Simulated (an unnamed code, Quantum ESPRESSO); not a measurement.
**Lattice dynamics of KI (Pm-3m) in two programs**

How does KI (Pm-3m) vibrate, and is this structure a minimum?

Main program and level: Quantum ESPRESSO 7.5; DFT LDA, scalar-relativistic, plane waves, JTH PAW pseudopotentials.

### 1. Set-up

The structure is cubic, space group Pm-3m (No. 221). The conventional cell has a = 4.291 Å, b = 4.291 Å, c = 4.291 Å, α = 90.00°, β = 90.00°, γ = 90.00°. K has 8 I at 3.72 Å nearest. I has 8 K at 3.72 Å nearest. Farther neighbours and most contacts between anions are not listed.

As a file:

```cif
data_structure
_symmetry_space_group_name_H-M 'Pm-3m'
_symmetry_Int_Tables_number 221
_cell_length_a 4.2912
_cell_length_b 4.2912
_cell_length_c 4.2912
_cell_angle_alpha 90.000
_cell_angle_beta 90.000
_cell_angle_gamma 90.000
_cell_volume 79.02
loop_
_atom_site_label
_atom_site_type_symbol
_atom_site_symmetry_multiplicity
_atom_site_Wyckoff_symbol
_atom_site_fract_x
_atom_site_fract_y
_atom_site_fract_z
_atom_site_occupancy
K1 K 1 a 0.00000 0.00000 0.00000 1
I1 I 1 b 0.50000 0.50000 0.50000 1
```

### 2. A first look

A cheap run with smearing and empty bands tells whether the crystal has a gap, which decides between fixed occupations and smearing later on.

The input, probe.in:

```
&CONTROL
  calculation = 'scf'
  prefix      = 'x'
  outdir      = './tmp'
  pseudo_dir  = './pseudo'
  tprnfor     = .true.
  tstress     = .true.
  verbosity   = 'high'
/
&SYSTEM
  ibrav       = 0
  nat         = 2
  ntyp        = 2
  ecutwfc     = 40.0
  ecutrho     = 200.0
  occupations = 'smearing'
  smearing    = 'gaussian'
  degauss     = 0.01
/
&ELECTRONS
  conv_thr         = 1.0d-07
  mixing_beta      = 0.7
  electron_maxstep = 100
/
ATOMIC_SPECIES
 K      39.0983  K.upf
 I     126.9045  I.upf
CELL_PARAMETERS angstrom
     4.291196660    0.000000000    0.000000000
     0.000000000    4.291196660    0.000000000
     0.000000000    0.000000000    4.291196660
ATOMIC_POSITIONS crystal
 K      0.000000000   0.000000000   0.000000000
 I      0.500000000   0.500000000   0.500000000
K_POINTS automatic
 4 4 4 0 0 0
```

On the command line:

```console
$ OMP_NUM_THREADS=1 mpirun -n 4 pw.x -nk 4 -in probe.in > probe.out
```

The log of the run:

```text
[banners, grids, parts of the stress and lines that vanish by symmetry left out]
Program PWSCF v.7.5
     file K.upf: wavefunction(s)  3S 4S 3P 4P 0D renormalized
     file I.upf: wavefunction(s)  0S 0P renormalized
[...]
kinetic-energy cutoff     =      40.0000  Ry
     charge density cutoff     =     200.0000  Ry
     scf convergence threshold =      1.0E-07
[...]
Exchange-correlation= SLA PW NOGX NOGC
                           (   1   4   0   0   0   0   0)
[...]
48 Sym. Ops., with inversion, found
[...]
(     0          1          0      )
                  (     0          0          1      )
[...]
(  0.0000000  1.0000000  0.0000000 )
                  (  0.0000000  0.0000000  1.0000000 )
[...]
(     0         -1          0      )
                  (     0          0          1      )
[...]
(  0.0000000 -1.0000000  0.0000000 )
[...]
(     0          0          1      )
                  (     1          0          0      )
[...]
( -1.0000000  0.0000000  0.0000000 )
                  (  0.0000000  1.0000000  0.0000000 )
[...]
number of k points=    10  Gaussian smearing, width (Ry)=  0.0100
[...]
End of self-consistent calculation
[...]
the Fermi energy is     3.7584 ev
!    total energy              =    -477.34115283 Ry
[...]
convergence has been achieved in   7 iterations
[...]
atom    1 type  1   force =     0.00000000    0.00000000    0.00000000
     atom    2 type  2   force =     0.00000000    0.00000000    0.00000000
[...]
Total force =     0.000000     Total SCF correction =     0.000000
[...]
total   stress  (Ry/bohr**3)                   (kbar)     P=      -16.14
[...]
XML data file, charge density, pseudopotentials, collected wavefunctions

   JOB DONE.
```

Elapsed: 2.3 s, on 4 MPI ranks of Arm Neoverse V2, shared host.

Numbers from this step:

- volume per atom: 39.51 Å³
- pressure: -1.614 GPa
- gap on the k-mesh: 2.975 eV

A gap of 3.0 eV opens on this mesh, so the crystal is taken as an insulator; the start stands at -1.6 GPa.

### 3. Relaxation

The harmonic expansion starts where the forces on the atoms vanish, and stress shifts the frequencies, so cell and atoms are relaxed with tight thresholds.

The input, relax.in:

```
&CONTROL
  calculation   = 'vc-relax'
  prefix        = 'x'
  outdir        = './tmp'
  pseudo_dir    = './pseudo'
  tprnfor       = .true.
  tstress       = .true.
  forc_conv_thr = 2.0d-05
  etot_conv_thr = 1.0d-07
  nstep         = 40
/
&SYSTEM
  ibrav       = 0
  nat         = 2
  ntyp        = 2
  ecutwfc     = 40.0
  ecutrho     = 200.0
  occupations = 'fixed'
  nbnd        = 10
/
&ELECTRONS
  conv_thr         = 1.0d-11
  mixing_beta      = 0.7
  electron_maxstep = 100
/
&IONS
/
&CELL
  press_conv_thr = 0.1
/
ATOMIC_SPECIES
 K      39.0983  K.upf
 I     126.9045  I.upf
CELL_PARAMETERS angstrom
     4.291196660    0.000000000    0.000000000
     0.000000000    4.291196660    0.000000000
     0.000000000    0.000000000    4.291196660
ATOMIC_POSITIONS crystal
 K      0.000000000   0.000000000   0.000000000
 I      0.500000000   0.500000000   0.500000000
K_POINTS automatic
 6 6 6 0 0 0
```

On the command line:

```console
$ OMP_NUM_THREADS=1 mpirun -n 4 pw.x -nk 4 -in relax.in > relax.out
```

The log of the run:

```text
[banners, grids, parts of the stress and lines that vanish by symmetry left out]
[banner, memory and clock lines left out]
Program PWSCF v.7.5

[...]
kinetic-energy cutoff     =      40.0000  Ry
     charge density cutoff     =     200.0000  Ry
     scf convergence threshold =      1.0E-11
[...]
energy convergence thresh.=      1.0E-07
     force convergence thresh. =      2.0E-05
     press convergence thresh. =      1.0E-01
     Exchange-correlation= SLA PW NOGX NOGC
                           (   1   4   0   0   0   0   0)
[...]
48 Sym. Ops., with inversion, found
[...]
number of k points=    20
[...]
End of self-consistent calculation
[...]
highest occupied, lowest unoccupied level (ev):     2.5859    5.5684
!    total energy              =    -477.34189314 Ry
[...]
convergence has been achieved in  14 iterations
[...]
atom    1 type  1   force =     0.00000000    0.00000000    0.00000000
     atom    2 type  2   force =     0.00000000    0.00000000    0.00000000
     Total force =     0.000000     Total SCF correction =     0.000000
[...]
total   stress  (Ry/bohr**3)                   (kbar)     P=      -16.84
[...]
number of bfgs steps    =   0
[...]
CELL_PARAMETERS (angstrom)
[...]
ATOMIC_POSITIONS (crystal)
K                0.0000000000        0.0000000000        0.0000000000
I                0.5000000000        0.5000000000        0.5000000000
[...]
New effective cutoffs (rho, wfc):  201.07   40.22
[...]
End of self-consistent calculation
[...]
highest occupied, lowest unoccupied level (ev):     2.6595    5.6629
!    total energy              =    -477.34240256 Ry
[...]
convergence has been achieved in  12 iterations
[...]
atom    1 type  1   force =     0.00000000    0.00000000    0.00000000
     atom    2 type  2   force =     0.00000000    0.00000000    0.00000000
     Total force =     0.000000     Total SCF correction =     0.000000
[...]
total   stress  (Ry/bohr**3)                   (kbar)     P=      -15.97
[...]
number of bfgs steps    =   1
[...]
WARNING: bfgs curvature condition failed, Theta= 0.849
[...]
CELL_PARAMETERS (angstrom)
[...]
ATOMIC_POSITIONS (crystal)
K                0.0000000000        0.0000000000        0.0000000000
I                0.5000000000        0.5000000000        0.5000000000
[...]
New effective cutoffs (rho, wfc):  202.81   40.57
[...]
End of self-consistent calculation
[...]
highest occupied, lowest unoccupied level (ev):     2.7717    5.8074
!    total energy              =    -477.34310871 Ry
[...]
convergence has been achieved in  30 iterations
[...]
atom    1 type  1   force =     0.00000000    0.00000000    0.00000000
     atom    2 type  2   force =     0.00000000    0.00000000    0.00000000
     Total force =     0.000000     Total SCF correction =     0.000000
[...]
total   stress  (Ry/bohr**3)                   (kbar)     P=      -14.56
[...]
number of bfgs steps    =   2
[...]
CELL_PARAMETERS (angstrom)
[...]
ATOMIC_POSITIONS (crystal)
[...]
New effective cutoffs (rho, wfc):  205.47   41.10
[...]
End of self-consistent calculation
[...]
atom    1 type  1   force =     0.00000000    0.00000000    0.00000000
     atom    2 type  2   force =     0.00000000    0.00000000    0.00000000
     Total force =     0.000000     Total SCF correction =     0.000000
[...]
total   stress  (Ry/bohr**3)                   (kbar)     P=       -8.18
[...]
number of bfgs steps    =   4
[...]
CELL_PARAMETERS (angstrom)
[...]
ATOMIC_POSITIONS (crystal)
[...]
New effective cutoffs (rho, wfc):  215.91   43.19
[...]
highest occupied, lowest unoccupied level (ev):     3.6429    6.9415
!    total energy              =    -477.34575156 Ry
[...]
convergence has been achieved in  25 iterations
[...]
atom    1 type  1   force =     0.00000000    0.00000000    0.00000000
     atom    2 type  2   force =     0.00000000    0.00000000    0.00000000
     Total force =     0.000000     Total SCF correction =     0.000000
[...]
total   stress  (Ry/bohr**3)                   (kbar)     P=       -0.69
[...]
number of bfgs steps    =   5
[...]
CELL_PARAMETERS (angstrom)
[...]
ATOMIC_POSITIONS (crystal)
[...]
New effective cutoffs (rho, wfc):  216.49   43.31
[...]
highest occupied, lowest unoccupied level (ev):     3.6825    6.9936
!    total energy              =    -477.34575557 Ry
[...]
convergence has been achieved in  15 iterations
[...]
atom    1 type  1   force =     0.00000000    0.00000000    0.00000000
     atom    2 type  2   force =     0.00000000    0.00000000    0.00000000
     Total force =     0.000000     Total SCF correction =     0.000000
[...]
total   stress  (Ry/bohr**3)                   (kbar)     P=        0.07
[...]
number of bfgs steps    =   6
[...]
CELL_PARAMETERS (angstrom)
[...]
ATOMIC_POSITIONS (crystal)
[...]
New effective cutoffs (rho, wfc):  216.44   43.29
[...]
End of self-consistent calculation
[...]
highest occupied, lowest unoccupied level (ev):     3.6788    6.9887
!    total energy              =    -477.34575562 Ry
[...]
convergence has been achieved in  11 iterations
[...]
atom    1 type  1   force =     0.00000000    0.00000000    0.00000000
     atom    2 type  2   force =     0.00000000    0.00000000    0.00000000
     Total force =     0.000000     Total SCF correction =     0.000000
[...]
total   stress  (Ry/bohr**3)                   (kbar)     P=       -0.00
[...]
bfgs converged in   8 scf cycles and   7 bfgs steps
[...]
End of BFGS Geometry Optimization
     Final enthalpy           =    -477.3457556164 Ry
     File ./tmp/x.bfgs deleted, as requested
[...]
CELL_PARAMETERS (angstrom)
[...]
ATOMIC_POSITIONS (crystal)
K                0.0000000000        0.0000000000        0.0000000000
I                0.5000000000        0.5000000000        0.5000000000
[...]
Final scf calculation at the relaxed structure.
[...]
kinetic-energy cutoff     =      40.0000  Ry
     charge density cutoff     =     200.0000  Ry
     scf convergence threshold =      1.0E-13
[...]
press convergence thresh. =      1.0E-01
     Exchange-correlation= SLA PW NOGX NOGC
                           (   1   4   0   0   0   0   0)
[...]
48 Sym. Ops., with inversion, found
[...]
number of k points=    20
[...]
c_bands:  1 eigenvalues not converged
     c_bands:  1 eigenvalues not converged
[...]
End of self-consistent calculation
[...]
highest occupied, lowest unoccupied level (ev):     3.6788    6.9887
!    total energy              =    -477.34570900 Ry
[...]
convergence has been achieved in  14 iterations
[...]
atom    1 type  1   force =     0.00000000    0.00000000    0.00000000
     atom    2 type  2   force =     0.00000000    0.00000000    0.00000000
     Total force =     0.000000     Total SCF correction =     0.000000
[...]
total   stress  (Ry/bohr**3)                   (kbar)     P=        0.06
[...]
XML data file, charge density, pseudopotentials, collected wavefunctions
```

Elapsed: 31 s, on 4 MPI ranks; 2.1 min of CPU time.

Step by step:

```csv
step,energy less that of the first step (eV),largest force (eV/Å),pressure (GPa),volume (Å³)
1,0.0000,0.0000,-1.68,79.02
2,-0.0069,0.0000,-1.60,78.34
3,-0.0165,0.0000,-1.46,77.34
4,-0.0291,0.0000,-1.22,75.84
5,-0.0432,0.0000,-0.82,73.63
6,-0.0525,0.0000,-0.07,70.40
7,-0.0526,0.0000,0.01,70.12
8,-0.0526,0.0000,0.00,70.15
9,-0.0519,0.0000,0.01,70.15
```

```csv
"conventional cell, symmetrised",before,after,change
a (Å),4.291,4.124,-3.9 %
b (Å),4.291,4.124,-3.9 %
c (Å),4.291,4.124,-3.9 %
volume (Å³/atom),39.51,35.07,-11.2 %
```

The relaxed structure:

```
K I
1.0
     4.12419    0.00000    0.00000
     0.00000    4.12419    0.00000
     0.00000    0.00000    4.12419
K I
1 1
Direct
  0.00000 0.00000 0.00000
  0.50000 0.50000 0.50000
```

The last row of the table of steps is pw.x's closing run on a basis chosen anew for the final cell, so its energy can jump.

Numbers from this step:

```yaml
volume_per_atom: 35.07 Å³
pressure: 0.006000 GPa
gap_on_the_k_mesh: 3.310 eV
```

The volume changes by -11.2 % from the cell with which this run began.

### 4. Self-consistent run for the response

Perturbation theory inherits every error of the wavefunctions, so the threshold is set near the limit of the arithmetic. With a gap, occupations are fixed, which also allows the response to an electric field.

The input, scf.in:

```
&CONTROL
  calculation = 'scf'
  prefix      = 'x'
  outdir      = './tmp'
  pseudo_dir  = './pseudo'
  tprnfor     = .true.
  tstress     = .true.
/
&SYSTEM
  ibrav       = 0
  nat         = 2
  ntyp        = 2
  ecutwfc     = 40.0
  ecutrho     = 200.0
  occupations = 'fixed'
  nbnd        = 10
/
&ELECTRONS
  conv_thr         = 1.0d-12
  mixing_beta      = 0.7
  electron_maxstep = 100
/
ATOMIC_SPECIES
 K      39.0983  K.upf
 I     126.9045  I.upf
CELL_PARAMETERS angstrom
     4.124186147    0.000000000    0.000000000
     0.000000000    4.124186147    0.000000000
     0.000000000    0.000000000    4.124186147
ATOMIC_POSITIONS crystal
 K      0.000000000   0.000000000   0.000000000
 I      0.500000000   0.500000000   0.500000000
K_POINTS automatic
 6 6 6 0 0 0
```

On the command line:

```console
$ OMP_NUM_THREADS=1 mpirun -n 4 pw.x -nk 4 -in scf.in > scf.out
```

The log of the run:

```text
[banners, grids, parts of the stress and lines that vanish by symmetry left out]
[banner, memory and clock lines left out]
Program PWSCF v.7.5

[...]
kinetic-energy cutoff     =      40.0000  Ry
     charge density cutoff     =     200.0000  Ry
     scf convergence threshold =      1.0E-12
[...]
Exchange-correlation= SLA PW NOGX NOGC
                           (   1   4   0   0   0   0   0)
[...]
48 Sym. Ops., with inversion, found
[...]
number of k points=    20
[...]
End of self-consistent calculation
[...]
highest occupied, lowest unoccupied level (ev):     3.6788    6.9887
!    total energy              =    -477.34570900 Ry
[...]
convergence has been achieved in  23 iterations
[...]
atom    1 type  1   force =     0.00000000    0.00000000    0.00000000
     atom    2 type  2   force =     0.00000000    0.00000000    0.00000000
     Total force =     0.000000     Total SCF correction =     0.000000
[...]
total   stress  (Ry/bohr**3)                   (kbar)     P=        0.06
[...]
XML data file, charge density, pseudopotentials, collected wavefunctions
```

Elapsed: 3.6 s, on 4 MPI ranks.

The cell stands at 0.0060 GPa, close enough for phonons.

(Part 1 of 4 ends here.)

[Host names and launcher messages were left out of these logs when they were recorded.]

[Logs are printed without paths, hosts, clocks, repeated set-up lines and the standing remarks that a program may print on its own settings, such as how far it seeks lower states.]

[Hosts, paths, dates, database ids (printed as entryN), source tags and the programs' standing remarks are cut or masked in the printed files.]
